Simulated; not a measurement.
# V_C-Sb_C in C (Fd-3m), charge +1, part 2 of 2

How does the lattice of C (Fd-3m) respond to V_C-Sb_C at charge +1, and which states lie at the filling edge? The model is a cell of 128 host atoms with 1 site emptied and Sb put on another atom's site.

Plane-wave PAW DFT, PBEsol; relaxation and single points of a defect supercell at fixed charge in a uniform background.

So far: Starting point; Relaxation, PBEsol.

**3. Single point on the relaxed structure**

Level of this step: plane-wave PAW DFT, PBEsol; single point of a charged defect supercell on the structure relaxed with PBEsol; PAW set soft_1.

Defect states can disperse in a cell of this size, so the energy is taken again at a 2×2×2 shifted mesh, on the relaxed structure. This run also reports how far each state near the gap is spread, and the spin density at the nuclei.

The sampling is now a 2×2×2 shifted mesh.

qp1_M2.point/input.yaml reads:

```yaml
crystal:
  checkpoint: "../qp1_M2.relax.run"
  host: checkpoint
total_charge: 1
basis:
  ecutwfc: 420
  xc_grid: 2
hamiltonian:
  xc: pbesol
  pseudopotentials: { kind: paw, paw: { folder: soft_1 }, xc_functional: pbe }
kpoints:
  mp_grid: { grid: [2, 2, 2], shift: [0.5, 0.5, 0.5] }
magnetization:
  spin_polarized: true
  initial_magnetization: 2
  spin_locking: { lock_magnetization: hard }
scf:
  occupations: { method: fermi_dirac, width: 0.01 }
  max_iter: 80
output:
  forces: true
  eigenvalues: true
  charged_corrections:
    epsilon: 5.87
    static_epsilon: 5.87
    defect_position: [0.40625, 0.53125, 0.53125]
  eigenstates: { localisation: true }
  populations: true
  efg: {}
checkpoint:
  read: "../qp1_M2.relax.run"
  write: "../qp1_M2.point.run"
  compress: false
  write_wavefunctions: false
  write_every: 100000
```

Command:

```bash
> dft run input.yaml --threads 4 --pin off --max-ram 15073MiB --backend cpu --events-out ev --progress --plain --runs-dir out
```

Numbers of over 12 decimals in the logs are rounded to 6 here.

Output:

```text
[...]
Warning: at least one further symmetry operation maps every atom of the structure, as the run holds it, onto an atom to within 2.54e-5 (fractional), and is not used: no operation is sought that the atoms, as the run holds them, miss by more than 2.00e-5, [...]
crystal.checkpoint: the structure is that of <dir>, a `relax` run, at its step 8: its result, under pbesol at a charge of 1 e; 127 atoms read, 0 with a starting moment; crystal.structure_sha256 for this input is
Sb: output.efg is read without spin–orbit coupling, which moves field gradients at and beside such atoms by some per cent and up to a factor of two; PAW files take it under magnetization.noncollinear and magnetization.spin_orbit
[...]
Crystal: 127 atoms, lattice volume = 718.100 Å³
Basis set: ecut = 420 eV, 14163 PW (Γ), exchange–correlation on 144×144×144 points (8 copies of the dense FFT grid, shifted against one another)
Bands: 387, of which v1, the nominal top of the filled ones, is band 259 counted from 1 (258 counted from 0)
Symmetry: 1 space group operations
[...]
k-points: 4 of 8 (time reversal used)
[...]
Starting moments: Σ|m| = 2 μB on 127 of 127 sites; this step starts from the density that it was given
[...]
iter 1 solved again at ethr=5.51e-6 eV; its pass at ethr=3.10e-3 eV (dr2=2.85e-2 eV) is discarded
[...]
SCF iter   7: F=-37492.503197 eV  HF=-37492.503197 eV  |F-HF|=9.53e-10  |Δ(HF+E_count)|=   9.04e-9  Δρ=3.52e-7 (↑2.85e-7 ↓3.52e-7)  dr2=1.78e-9  dr2_m=1.81e-10  M=2.000 μB ∫|m|=2.134 μB  ethr=2.88e-12  ⟨swp⟩=3.0  Hψ=5443  notcnv=0
SCF 1 converged in 7 iterations: F = -37492.503197 eV  dr2 = 1.78e-9
[...]
SCF converged after 7 iterations
Stability checked in part: among states of this total moment the steps that led to this state did not find it unstable. No probe was made; neither looks for a lower state of another moment (fixed_total_moment; see scf.lower_state_search)
Magnetization: 2.0000 μB (260.0000 up, 258.0000 down)
Absolute magnetization: 2.1520 μB (∫|ρ↑−ρ↓|, with the PAW one-centre terms)
[...]
Per-site moments (μB) at R_I (Å): [(0.000943517, 0.634047), (0.000676901, 0.633909), (0.00161529, 0.633321), [... 124 left out ...]
Free energy (F): -37492.503197 eV
[...]
Internal energy: -37492.503197 eV  (E = F + TS)
E sigma→0 (E₀):  -37492.503197 eV
Fermi energy:    14.339233 (↑ 16.034195, ↓ 13.826979) eV
[...]
--- Forces (eV/Å), atoms counted from 1 ---
  atom   1  C      0.02065757     0.03434720     0.03443525
  atom   2  C     -0.01608759    -0.03094986    -0.03167355
  [... 49 atoms left out ...]
  atom  52  C      0.00326586    -0.02341551    -0.00562306
  atom  53  C      0.01056811     0.11381189     0.11400358
  atom  54  Sb    -0.00093403     0.00238261    -0.00011636
  atom  55  C     -0.08160708     0.01490759     0.08651601
  [... 5 atoms left out ...]
  atom  61  C     -0.07941959     0.08392517     0.01780219
  [... 16 atoms left out ...]
  atom  78  C      0.07961547    -0.08532927    -0.01791470
  [... 4 atoms left out ...]
  atom  83  C      0.03863351     0.05178627     0.00447505
  atom  84  C      0.08244186    -0.01371655    -0.08758909
  atom  85  C     -0.01158890    -0.11619327    -0.11537070
  [... 4 atoms left out ...]
  atom  90  C      0.00908638     0.06190082    -0.02741782
  [... 37 atoms left out ...]
  max |Σ_I F_I| component: 7.87e-7 eV/Å
--- PAW observables at the nuclei: V_zz in 10²¹ V/m², potentials from the cell's mean, atoms counted from 1 ---
  [... 102 lines on atoms farther from the defect left out ...]
  atom  52  C  V_zz =    -0.285500   η = 0.4112   by run symmetry: allowed
            electrostatic potential = -419.466145 V   contact ρ = 860.053187 e/Å³   contact ρ_s (e/Å³): all electrons -0.028290, valence -0.017224
  atom  53  C  V_zz =    -0.708553   η = 0.0218   by run symmetry: allowed
[...]
atom  54  Sb V_zz =    +1.570974   η = 0.4089   by run symmetry: allowed
[...]
atom  55  C  V_zz =    -0.708842   η = 0.0255   by run symmetry: allowed
[...]
atom  61  C  V_zz =    -0.709448   η = 0.0252   by run symmetry: allowed
[...]
atom  78  C  V_zz =    -0.708818   η = 0.0251   by run symmetry: allowed
[...]
atom  83  C  V_zz =    -0.287674   η = 0.4377   by run symmetry: allowed
[...]
atom  84  C  V_zz =    -0.708588   η = 0.0257   by run symmetry: allowed
[...]
atom  85  C  V_zz =    -0.707791   η = 0.0220   by run symmetry: allowed
[...]
atom  90  C  V_zz =    -0.315712   η = 0.3519   by run symmetry: allowed
[...]
--- Charged-cell corrections in eV (Makov–Payne, q = +1.000 e, ε = 5.870) ---
[...]
E_corr1          = +0.395605  (monopole, q²α_M/2εL)
[...]
--- Band table (eV; the first three rows and the last of 8) ---
[...]
[... further k-points left out ...]
--- Löwdin populations: 127 sites ---
  site symbol       q [e]    m [muB]
     0      C      3.9817     0.0015
     1      C      3.9819     0.0009
  [... 49 atoms left out ...]
    51      C      3.9882     0.0045
    52      C      4.1971     0.2329
    53     Sb     13.3803    -0.0602
    54      C      4.1977     0.2318
  [... 5 atoms left out ...]
    60      C      4.1977     0.2318
  [... 16 atoms left out ...]
    77      C      4.1977     0.2319
  [... 4 atoms left out ...]
    82      C      3.9880     0.0046
    83      C      4.1977     0.2319
    84      C      4.1970     0.2330
  [... 4 atoms left out ...]
    89      C      3.9883     0.0039
  [... 37 atoms left out ...]
  spilling = 0.003304 (of n_electrons = 518.000000)
```

Wall time 3.4 min (4 threads of Arm Neoverse V2, shared host); peak memory 5.6 GiB; 13 min of CPU time.

Under PBEsol at a 2×2×2 shifted mesh the largest force component on this structure is 0.12 eV/Å, so it isn't at rest in these settings.

From eigenstates.tsv, first k-point; energies on the run's zero. The participation number counts the atoms that a state is spread over, of 127; bands count from 0.

```csv
spin,band,energy (eV),occupation,participation,largest share on,share
down,252,12.425,1.00,103.7,C2,0.02
down,253,12.560,1.00,106.0,Sb54,0.02
down,254,12.649,1.00,43.8,Sb54,0.07
down,255,12.977,1.00,106.9,C53,0.03
down,256,13.269,1.00,101.9,C55,0.02
down,257,13.433,1.00,117.6,C1,0.01
down,258,14.458,0.00,14.3,C53,0.17
down,259,14.822,0.00,16.1,C55,0.12
down,260,18.204,0.00,66.4,Sb54,0.07
down,261,18.255,0.00,105.2,Sb54,0.04
down,262,18.310,0.00,103.7,Sb54,0.04
up,254,12.511,1.00,116.0,C56,0.01
up,255,12.912,1.00,104.5,C53,0.03
up,256,13.195,1.00,93.1,C55,0.03
up,257,13.409,1.00,117.6,C1,0.01
up,258,14.069,1.00,17.7,C53,0.15
up,259,14.451,1.00,20.6,C55,0.10
up,260,18.092,0.00,30.4,Sb54,0.13
up,261,18.220,0.00,97.5,Sb54,0.04
up,262,18.262,0.00,103.5,Sb54,0.04
up,263,18.360,0.00,124.7,C34,0.01
up,264,18.367,0.00,118.9,C44,0.01
```

Under PBEsol at the first k-point of a 2×2×2 shifted mesh, the highest filled state is spin up, spread over 21 of 127 atoms, and the lowest empty one, 0.01 eV above it, is spin down, spread over 14 of 127 atoms.

Löwdin populations of the atoms near the centre, and their excess over far atoms of the same element, which can also hold differences between inequivalent host sites (the log counts sites from 0):

```csv
atom,distance from the centre (Å),electrons,excess
Sb54,0.01,13.380,-
C84,2.08,4.198,0.216
C78,2.08,4.198,0.216
C61,2.08,4.198,0.216
C85,2.08,4.197,0.215
C53,2.09,4.197,0.216
C55,2.09,4.198,0.216
C83,2.69,3.988,0.006
```

The largest moments in the atoms' spheres: C85 0.11, C53 0.11, C78 0.11, C84 0.11, C55 0.11, C61 0.11 μB.

Isotropic hyperfine couplings from the contact spin densities (Fermi contact term with core polarisation, no dipolar part), the largest:

```csv
atom,isotope,distance from the centre (Å),contact spin density (e/Å³),A (MHz)
Sb54,121Sb,0.01,-3.98,-317.5
C78,13C,2.08,0.255,21.2
C61,13C,2.08,0.255,21.2
C55,13C,2.09,0.255,21.2
C84,13C,2.08,0.255,21.2
C85,13C,2.08,0.249,20.7
C53,13C,2.09,0.249,20.7
C101,13C,4.43,0.0698,5.8
C113,13C,4.42,0.0698,5.8
C5,13C,4.43,0.0698,5.8
```

From the caveats of place-levels on the PBEsol run of this state at a 2×2×2 shifted mesh, each cut to its opening words:

- charge +1 (2 μB): it parts from the run at its places by a charge that spreads by about 1.5 Å along one vector (1.4 Å or more is wide), by its potential at epsilon 5.87, taken [...]
- charge +1 (2 μB): its moments are held at its close (magnetization.spin_locking), by a field of 0.111 eV a Bohr magneton, and its energy and levels are of the state that this [...]

**4. What came out**

```yaml
charge: +1
total_moment: 2.00 μB, locked in the input
energy_over_the_lowest_state_of_this_charge_uncorrected: 0.04 eV
energy_gained_in_the_first_finished_relaxation_of_this_state_as_set_up: 25.56 eV, from the randomly displaced start
largest_displacement_from_the_ideal_sites: 0.76 Å
atoms_nearest_to_the_centre: Sb 0.01, C 2.08, C 2.08, C 2.08, C 2.08, C 2.09, C 2.09 Å
correction_by_place_levels_image_charge_and_alignment_pbesol: 0.59 eV
highest_filled_state_at_the_first_k_point: spin up, spread over 21 of 127 atoms
lowest_empty_state_at_the_first_k_point: 0.01 eV above it, spin down, spread over 14 of 127 atoms
largest_contact_hyperfine_coupling: -317 MHz (121Sb, Sb54)
```

**Reading.** At charge +1 the cell relaxes by 25.56 eV from its start (a figure that depends in part on that start) in its first finished relaxation; after the last one (PBEsol) atoms stand up to 0.76 Å from the ideal sites; at the first k-point the highest filled state is spread over 21 of 127 atoms and the lowest empty one lies 0.01 eV above it. place-levels (PBEsol) holds charge +1 at 0 μB (lowest) and 2 μB (0.05 eV over the lowest), and puts (+1/0) at 0.34 eV above the valence top, with a gap of 4.02 eV. Another run of this charge, with another spin or start, lies 0.04 eV lower under PBEsol at a 2×2×2 shifted mesh, a margin that sampling or further relaxation can turn. The energy fell by 25.556 eV from the randomly displaced start; against the sites as typed, Sb54 ends farthest off, by 0.76 Å, once the mean shift is taken out. Keep in mind: PBEsol makes the gap too small and tends to spread out bound carriers; spin–orbit coupling, which can matter with heavy atoms, is left out; force components of up to 0.12 eV/Å remain in a run at the final settings.

[Logs are printed without paths, hosts, clocks, repeated set-up lines and the standing remarks that a program may print on its own settings, such as how far it seeks lower states.]

[Hosts, paths, dates, database ids (printed as entryN), source tags and the programs' standing remarks are cut or masked in the printed files.]

[A defect's name tells the site on which it was built; relaxed atoms can leave that site.]

[For some hosts the program warned that the k-mesh of the response run may be too coarse for force constants and the static dielectric constant; such warnings are not shown here.]
